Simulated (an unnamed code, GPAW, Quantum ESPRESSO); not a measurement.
# Bands by layer and vacuum level of monolayer Ta2CS2, part 7 of 8

How far below the vacuum do the levels of monolayer Ta2CS2 lie, and where along the normal do they sit? Spin–orbit coupling is left out of the bands unless a step names it.

unnamed code, Quantum ESPRESSO 7.5 and GPAW 26.7.0; DFT, LDA, plane-wave PAW, default files, scalar-relativistic (the session's first sound run).

So far, work function, upper face (eV): 5.54 in steps 3, 4 and 6.

**9. GPAW, plane waves**

This step: DFT, LDA, PAW datasets of GPAW, plane waves, scalar-relativistic (GPAW 26.7.0).

GPAW, with its own PAW datasets and plane waves, is a further check on the main run's cell.

Input file run.py:

```python
import json
import numpy as np
from ase import Atoms
from ase.parallel import paropen
from gpaw import GPAW, PW, FermiDirac, Mixer, MixerDif, setup_paths

atoms = Atoms(['S', 'Ta', 'C', 'Ta', 'S'],
              cell=[[3.196971, -0.0, -0.0], [-1.598486, 2.768658, -0.0], [-0.0, -0.0, 20.574469]],
              scaled_positions=[[0.666667, 0.333333, 0.635633], [0.333333, 0.666667, 0.556961], [0.0, -0.0, 0.5], [0.666667, 0.333333, 0.443039], [0.333333, 0.666667, 0.364367]],
              pbc=(True, True, True))
params = dict(mode=PW(500),
              xc='LDA',
              kpts={'size': (12, 12, 1), 'gamma': True},
              occupations=FermiDirac(0.05),
              nbands=-8,
              maxiter=200,
              txt='gs.txt',
              mixer=Mixer(0.05, 8, 80))
atoms.calc = calc = GPAW(**params)
atoms.get_potential_energy()
ef = calc.get_fermi_level()
nk, ns = len(calc.get_ibz_k_points()), calc.get_number_of_spins()
out = dict(free=atoms.get_potential_energy(force_consistent=True), ef=ef, nel=calc.get_number_of_electrons(), cell=atoms.cell[:], frac=atoms.get_scaled_positions(wrap=False),
           eig=[[calc.get_eigenvalues(k, s) for k in range(nk)] for s in range(ns)], forces=atoms.get_forces(apply_constraint=False))
out['v'] = calc.get_electrostatic_potential().mean(axis=(0, 1))
out['site_potential'] = calc.get_atomic_electrostatic_potentials()
dos = calc.dos(shift_fermi_level=False)
e = ef + np.arange(-30, 12, 0.05)
out['e'], out['dos'] = e - ef, dos.raw_dos(e, width=0.15)
kpts = [[0.333333, 0.333333, 0.0], [0.316667, 0.316667, 0.0], [0.3, 0.3, 0.0], [0.283333, 0.283333, 0.0], ..., [0.35, 0.3, 0.0]]  # list cut here
bands = calc.fixed_density(kpts=kpts, symmetry='off', txt='bands.txt', convergence={'bands': -2})
out['band_e'] = [[bands.get_eigenvalues(k, s) for k in range(len(kpts))] for s in range(ns)]
bands.write('bands.gpw', mode='all')
with paropen('out.json', 'w') as f:
    json.dump(out, f, default=lambda a: a.tolist())
```

Command:

```bash
$ OMP_NUM_THREADS=1 mpirun -n 4 gpaw python run.py > run.log
```

Numbers of over 12 decimals in the logs are rounded to 6 here.

Output:

```text
__  _  _
 | _ |_)|_||  |
 |__||  | ||/\| - 26.7.0

units:  Angstrom and eV
cores:  4
OpenMP: True

Versions:

Paths:

Git-hashes:

OMP_NUM_THREADS: 1

Environment variables:
  GPAW_CPUPY:          False
  GPAW_DEBUG:          False
  GPAW_MPI_BACKEND:    cgpaw
  GPAW_MPI_OPTIONS:    None
  GPAW_NO_C_EXTENSION: False
  GPAW_NO_GPU_MPI:     False
  GPAW_TRACE:          False
  GPAW_USE_GPUS:       False

Input parameters:
  mode=PW(ecut=500.0),
  kpts=MonkhorstPack(size=(12, 12, 1), gamma=True),
  maxiter=200,
  mixer=Pulay(name='pulay', nmaxold=8, beta=0.05, weight=80, sigma=0.015, g_ss=None),
  nbands=-8,
  occupations=Occupations(name='fermi-dirac', width=0.05, fixmagmom=False),
  xc=XC(name='LDA')

Diagonalizing LCAO Hamiltonian
Converting LCAO to pw mode

            S
         Ta

       C    Ta

         S

Atoms  # Å, Bohr magnetons
|   | symbol |         x |        y |         z |    initial magnetic moments |
|---|--------|-----------|----------|-----------|-----------------------------|
| 0 |      S |  1.598487 | 0.922885 | 13.077811 | ( 0.0000,  0.0000,  0.0000) |
| 1 |     Ta | -0.000002 | 1.845773 | 11.459177 | ( 0.0000,  0.0000,  0.0000) |
| 2 |      C |  0.000000 | 0.000000 | 10.287235 | ( 0.0000,  0.0000,  0.0000) |
| 3 |     Ta |  1.598487 | 0.922885 |  9.115292 | ( 0.0000,  0.0000,  0.0000) |
| 4 |      S | -0.000002 | 1.845773 |  7.496658 | ( 0.0000,  0.0000,  0.0000) |

Unit cell  # Å
| periodic |         x |         y |         z |   lengths |     angles |
|----------|-----------|-----------|-----------|-----------|------------|
|      yes |  3.196971 | -0.000000 | -0.000000 |  3.196971 |  90.000000 |
|      yes | -1.598486 |  2.768658 | -0.000000 |  3.196971 |  90.000000 |
|      yes | -0.000000 | -0.000000 | 20.574469 | 20.574469 | 120.000009 |

Number of symmetries: 2
Symmetry operations  # r_c * U_cc + t_c -> r_c
|   | kind |            matrix            |
|---|------|------------------------------|
| 0 |  E   |  1, 0, 0,  0, 1, 0,  0, 0, 1 |
| 1 |  i   | -1, 0, 0,  0,-1, 0,  0, 0,-1 |

BZ-sampling:
  Number of BZ points: 144
  Number of IBZ points: 74

  Monkhorst-Pack size: [12, 12, 1]
  Monkhorst-Pack shift: [0.041667, 0.041667, 0.0]

K-points  # in reciprocal-cell coordinates
|     |                                coordinates |     weight |
|-----|--------------------------------------------|------------|
|   0 | ( -0.00000000,  -0.00000000,   0.00000000) | 0.00694444 |
|   1 | ( -0.00000000,   0.08333333,   0.00000000) | 0.01388889 |
|   2 | ( -0.00000000,   0.16666667,   0.00000000) | 0.01388889 |
|   3 | ( -0.00000000,   0.25000000,   0.00000000) | 0.01388889 |
|   4 | ( -0.00000000,   0.33333333,   0.00000000) | 0.01388889 |
|   5 | ( -0.00000000,   0.41666667,   0.00000000) | 0.01388889 |
|   6 | ( -0.00000000,   0.50000000,   0.00000000) | 0.00694444 |
|   7 | (  0.08333333,  -0.41666667,   0.00000000) | 0.01388889 |
|   8 | (  0.08333333,  -0.33333333,   0.00000000) | 0.01388889 |
|   9 | (  0.08333333,  -0.25000000,   0.00000000) | 0.01388889 |
| ... |                                            |            |
|  73 | (  0.50000000,   0.50000000,   0.00000000) | 0.00694444 |

Plane wave coefficients: 4652
Cutoff: 500.0 eV

Spin-components: 1 (collinear spins)
Bands:           29
Projectors:      27
Spin-degeneracy: 2
Datatype:        complex128

  Storage: CPU
  Wave functions: 157_705_248 bytes (39_426_312 per core)
  Projectors: 163_143_360 bytes (40_785_840 per core)

Parallelization:
  kpt:    4
  domain: 1
  band:   1

Density:
  Valence electrons: 42.0
  Components: 1
  Grid points: [ 18  18 108]
  Charge: 0.0  # |e|

Potential:
  Grid points: [ 18  18 108]

species:
  S:
    name:    Sulfur
    Z:       16.0
    valence: 6
    core:    10
    charge:  0.0  # [|e|]
    file:    S.LDA.gz
    compensation charges:
      type: gauss
      rc: 0.24  # [Å]
      lmax: 2
    cutoffs:
      filter: 1.77  # [Å]
      core: 1.66  # [Å]
    projectors
    | kind |    occ | energy [eV] | rcut [Å] |
    |------|--------|-------------|----------|
    |   3s |  2.000 |     -17.278 |    0.974 |
    |   3p |  4.000 |      -7.106 |    0.979 |
    |    s |        |       9.933 |    0.974 |
    |    p |        |      20.105 |    0.979 |
    |    d |        |       0.000 |    0.900 |

    Using partial waves for S as LCAO basis

  Ta:
    name:    Tantalum
    Z:       73.0
    valence: 13
    core:    60
    charge:  0.0  # [|e|]
    file:    Ta.LDA.gz
    compensation charges:
      type: gauss
      rc: 0.42  # [Å]
      lmax: 2
    cutoffs:
      filter: 2.36  # [Å]
      core: 3.45  # [Å]
    projectors
    | kind |    occ | energy [eV] | rcut [Å] |
    |------|--------|-------------|----------|
    |   5s |  2.000 |     -72.979 |    1.365 |
    |   6s |  2.000 |      -5.599 |    1.365 |
    |   5p |  6.000 |     -39.590 |    1.349 |
    |   6p |  0.000 |      -1.483 |    1.349 |
    |   5d |  3.000 |      -3.794 |    1.307 |
    |    d |        |      23.417 |    1.307 |

    Using partial waves for Ta as LCAO basis

  C:
    name:    Carbon
    Z:       6.0
    valence: 4
    core:    2
    charge:  0.0  # [|e|]
    file:    C.LDA.gz
    compensation charges:
      type: gauss
      rc: 0.20  # [Å]
      lmax: 2
    cutoffs:
      filter: 1.14  # [Å]
      core: 1.14  # [Å]
    projectors
    | kind |    occ | energy [eV] | rcut [Å] |
    |------|--------|-------------|----------|
    |   2s |  2.000 |     -13.639 |    0.635 |
    |   2p |  2.000 |      -5.414 |    0.635 |
    |    s |        |      13.573 |    0.635 |
    |    p |        |      21.797 |    0.635 |
    |    d |        |       0.000 |    0.635 |

    Using partial waves for C as LCAO basis

Reference energy: -870512.609588  # eV

eigensolver:
  PPCG
  Converge bands: occupied
  niter=2

density mixing:
  Pulay-Mixer
  Linear mixing parameters: 0.05
  Old densities: 8
  Fourier metric: weight=80, sigma=0.015

occupation numbers:
  Fermi-Dirac:
    width: 0.0500  # eV

poisson solver:
  ecut: 4000.0  # eV

xc functional:
  name: None

convergence criteria:
- Maximum [total energy] change in last 3 cyles: 0.0005 eV / valence electron
- Maximum integral of absolute [dens]ity change: 0.0001 electrons / valence electron
- Maximum integral of absolute [eigenst]ate change: 4e-08 eV^2 / valence electron
maximum number of iterations: 200

SCF iterations
|iter     |      energy | eigst |  dens |
|---------|-------------|-------|-------|
|iter:   1|  -49.155210 | +0.29 |       |
|iter:   2|  -48.323837 | -1.30 | -1.02 |
|iter:   3|  -46.539436 | -0.53 | -1.07 |
|iter:   4|  -46.388158 | -1.63 | -1.39 |
|iter:   5|  -46.363832 | -2.33 | -1.56 |
|iter:   6|  -46.349213 | -2.17 | -1.61 |
|iter:   7|  -46.348357c| -3.43 | -2.00 |
|iter:   8|  -46.348490c| -2.94 | -2.05 |
|iter:   9|  -46.347297c| -3.61 | -2.67 |
|iter:  10|  -46.347441c| -3.83 | -2.90 |
|iter:  11|  -46.347165c| -4.38 | -2.97 |
|iter:  12|  -46.347165c| -5.52 | -3.67 |
|iter:  13|  -46.347171c| -5.72 | -3.70 |
|iter:  14|  -46.347169c| -6.39 | -4.21c|
|iter:  15|  -46.347168c| -6.75 | -4.41c|
|iter:  16|  -46.347168c| -7.09 | -4.54c|
|iter:  17|  -46.347168c| -7.51c| -5.18c|

Converged in 17 steps
Energy contributions relative to reference atoms: (reference = -870512.609588)

Energy contributions:
  Kinetic:          53.839826
  Coulomb:         -54.147728
  Zero:             -0.401994
  External:          0.000000
  Xc:              -45.629884
  Entropy:          -0.014778
  Spinorbit:         0.000000
  ----------------------------
  Free energy:     -46.354557
  Extrapolated:    -46.347168

dipole moment: (-3.169108, -5.489057, -0.000019)  # |e|*Ang

Fermi level: 0.842
Eigenvalues  # (at kpt = [-0.000, -0.000, 0.000])
| band index |      eig [eV] | occ [0-2] |
|------------|---------------|-----------|
|          0 |       -67.400 |     2.000 |
|        ... |               |           |
|         15 |        -1.477 |     2.000 |
|         16 |        -1.327 |     2.000 |
|         17 |        -1.327 |     2.000 |
|         18 |         0.104 |     2.000 |
|         19 |         0.104 |     2.000 |
|         20 |         0.580 |     1.990 |
|         21 |         0.762 |     1.667 |
|         22 |         0.762 |     1.667 |
|         23 |         2.713 |     0.000 |
|         24 |         2.713 |     0.000 |
|         25 |         3.003 |     0.000 |
|         26 |         4.090 |     0.000 |
|         27 |         4.090 |     0.000 |
|         28 |         5.393 |     0.000 |

No gap
No difference between direct/indirect transitions

Forces  # eV/Ang
|        x |        y |        z |
|----------|----------|----------|
| -0.00002 |  0.00001 |  0.13779 |  # S    0
|  0.00003 | -0.00001 |  0.05460 |  # Ta   1
|  0.00000 |  0.00000 |  0.00000 |  # C    2
| -0.00003 |  0.00001 | -0.05460 |  # Ta   3
|  0.00002 | -0.00001 | -0.13779 |  # S    4

  Forces:   0.307  #

Max RSS: 351.348  # MiB
```

This step gave:

* free energy: -46.35 eV
* Fermi energy: 0.8425 eV
* work function, upper face: 5.550 eV
* work function, lower face: 5.550 eV
* DOS at the Fermi level: 1.749 states/eV/cell

A(k,E), total over k along the path and E. Zero: Fermi level.

Ten even steps from '_' (0.05 eV⁻¹) to '@' (4.34 eV⁻¹), each cell a mean:
```
==****++==++++%%%%++--......----++====--..::======--..::==--
__..==------==++**++====--====++--::____::++--..::++##--____
__::____..::----..--**##%%##**==----==****::....::----++..__
::..__________..--______..________::++++--::::::..____::++::
%%::____________..--..________::++++::__________________..%%
..++**--..________::++--..--**++::______________________....
____..==++==--::----::**@@**..________________________..::__
________..--==++==----++##++--::____________________..::____
__________________..--**--**==----..____________..--::______
________________--++++..__..++**++##++==----------..________
____________--**++######%%######********==--::::..__________
______..--**++--++==..----==..------==**%%@@@@@@@@**::______
..::========++++--..--..____--..::--::__________::++**++::..
@@%%****##++::::==**==______--**==::::--..________..--**%%@@
@@@@@@++..__..==--....------....----....------::::::--++%%@@
....::======**--..______________::++**++++**##%%%%%%##==::..
::==**##%%##==------==++****==----::==######****++++**##++::
**==--::--==..__..::--::..::----....::====--............--**
====----::--**++--..__________..----..____..::----------====
----------::..::::______________..----::________________----
____..__________..--..______..::::____..--..________..--..__
____________________::------::____________::::....--::______
```
Columns: k along the path (Å⁻¹) from 0 to 3.10; rows upwards: E (eV) from -7.7 to 3.07.

Peaks of A(k,E) at the labelled points: for each region the eleven nearest the zero at most, each over 6 % of that point's highest, and the highest may be left out; weight and spread sum the levels within three half widths or 0.3 eV, so near peaks share levels. Peaks of the spectral function, the first 40 of 66 rows:

| point | weight on | E (eV) | A (1/eV) | weight near the peak | rms spread of levels (eV) |
| --- | --- | --- | --- | --- | --- |
| K | total | -6.26 | 6.471 | 2 | 0 |
| K | total | -5.36 | 5.956 | 2 | 0.03 |
| K | total | -4.16 | 4.13 | 3 | 0.133 |
| K | total | -3.88 | 7.2 | 3 | 0.133 |
| K | total | -3.52 | 6.916 | 2 | 0 |
| K | total | 0.94 | 8.968 | 3 | 0.026 |
| K | top | -6.26 | 1.013 | 0.304 | 0 |
| K | top | -5.38 | 2.673 | 0.908 | 0.03 |
| K | top | -3.88 | 2.798 | 0.954 | 0.105 |
| K | top | -3.52 | 3.026 | 0.888 | 0 |
| K | top | 0.92 | 2.245 | 0.755 | 0.027 |
| K | middle | -6.26 | 4.445 | 1.392 | 0 |
| K | middle | -5.36 | 0.624 | 0.185 | 0.029 |
| K | middle | -4.16 | 2.345 | 1.092 | 0.136 |
| K | middle | -3.9 | 1.607 | 1.092 | 0.136 |
| K | middle | -3.52 | 0.865 | 0.224 | 0 |
| K | middle | 0.94 | 4.533 | 1.49 | 0.023 |
| Γ | total | -7.54 | 3.184 | 1 | 0 |
| Γ | total | -5.12 | 6.394 | 2 | 0 |
| Γ | total | -4.12 | 3.285 | 1 | 0 |
| Γ | total | -2.18 | 7.454 | 3 | 0.071 |
| Γ | total | -0.74 | 6.708 | 2 | 0 |
| Γ | total | -0.08 | 7.295 | 3 | 0.086 |
| Γ | total | 1.88 | 6.732 | 3 | 0.136 |
| Γ | total | 2.16 | 3.923 | 3 | 0.136 |
| Γ | top | -7.54 | 0.797 | 0.25 | 0 |
| Γ | top | -5.12 | 0.866 | 0.266 | 0 |
| Γ | top | -4.12 | 1.391 | 0.43 | 0 |
| Γ | top | -2.18 | 3.012 | 1.207 | 0.07 |
| Γ | top | -0.74 | 1.616 | 0.469 | 0 |
| Γ | top | -0.08 | 2.923 | 1.125 | 0.08 |
| Γ | top | 1.88 | 2.123 | 0.872 | 0.128 |
| Γ | top | 2.16 | 0.98 | 0.872 | 0.128 |
| Γ | middle | -7.54 | 1.59 | 0.499 | 0 |
| Γ | middle | -5.12 | 4.661 | 1.467 | 0 |
| Γ | middle | -4.12 | 0.503 | 0.14 | 0 |
| Γ | middle | -2.18 | 1.431 | 0.586 | 0.072 |
| Γ | middle | -0.74 | 3.476 | 1.062 | 0 |
| Γ | middle | -0.26 | 1.743 | 0.75 | 0.09 |
| Γ | middle | -0.1 | 1.474 | 0.75 | 0.09 |

From the Fermi level. Planar mean, electrostatic potential against z:

z (Å), planar mean, electrostatic potential (eV) and a bar from the least value:
```
      0.0        5.5 ##############################
      0.5        5.5 ##############################
      1.0        5.5 ##############################
      1.5        5.5 ##############################
      2.0        5.5 ##############################
      2.5        5.5 ##############################
      3.0        5.5 ##############################
      3.5        5.5 ##############################
      4.0        5.5 ##############################
      4.5        5.5 ##############################
      5.0        5.5 ##############################
      5.5        5.5 ##############################
      6.0        5.1 ##############################
      6.5        3.4 ############################
      7.0       -4.4 ###################
      7.5      -18.4 #####
      8.0       -7.4 ################
      8.5       -9.6 ##############
      9.0      -22.0 #
      9.5      -16.3 #######
     10.0      -10.3 #############
     10.5      -11.1 ############
     11.0      -14.5 #########
     11.5      -22.7 
     12.0      -11.4 ############
     12.5       -6.6 #################
     13.0      -17.9 #####
     13.5       -6.5 #################
     14.0        2.8 ###########################
     14.5        5.0 #############################
     15.0        5.4 ##############################
     15.5        5.5 ##############################
     16.0        5.5 ##############################
     16.5        5.5 ##############################
     17.0        5.5 ##############################
     17.5        5.5 ##############################
     18.0        5.5 ##############################
     18.5        5.5 ##############################
     19.0        5.5 ##############################
     19.5        5.5 ##############################
     20.0        5.5 ##############################
```

The DOS has structure finer than the step of the table below, so its rows give means over 0.5 eV, whole bins alone (the curve runs from -16.1 to 2.9 eV). Peaks (eV: height): -12.90: 3.76, -11.90: 3.4, -6.50: 2.30, -5.90: 4.00, -4.90: 7.50, -2.50: 5.20, 2.10: 4.41.

DOS against E, zero at the Fermi level; means over each step:

E (eV), DOS (states/eV/cell) and a bar:
```
    -15.5       0.00 
    -15.0       0.06 
    -14.5       0.39 ##
    -14.0       0.90 #####
    -13.5       1.44 #######
    -13.0       2.88 ##############
    -12.5       2.29 ############
    -12.0       1.82 #########
    -11.5       1.96 ##########
    -11.0       0.25 #
    -10.5       0.00 
    -10.0       0.00 
     -9.5       0.00 
     -9.0       0.00 
     -8.5       0.00 
     -8.0       0.10 
     -7.5       0.80 ####
     -7.0       1.36 #######
     -6.5       1.58 ########
     -6.0       2.46 ############
     -5.5       2.17 ###########
     -5.0       5.97 ##############################
     -4.5       4.08 #####################
     -4.0       3.13 ################
     -3.5       3.28 ################
     -3.0       3.30 #################
     -2.5       4.67 #######################
     -2.0       2.29 ############
     -1.5       1.72 #########
     -1.0       1.43 #######
     -0.5       1.16 ######
      0.0       1.35 #######
      0.5       1.18 ######
      1.0       1.35 #######
      1.5       1.48 #######
      2.0       3.71 ###################
      2.5       3.06 ###############
```

Levels are drawn here with a half width of 0.1 eV, so heights of A(k,E) don't compare between steps with other widths.

(Part 7 of 8 ends here.)

[Logs are printed without paths, hosts, clocks, repeated set-up lines and the standing remarks that a program may print on its own settings, such as how far it seeks lower states.]

[Hosts, paths, dates, database ids (printed as entryN), source tags and the programs' standing remarks are cut or masked in the printed files.]

[Maps of the electrostatic potential energy from the unnamed code leave out the sawtooth potential of an applied field or a dipole correction, so their vacuum need not be flat; work functions include it.]
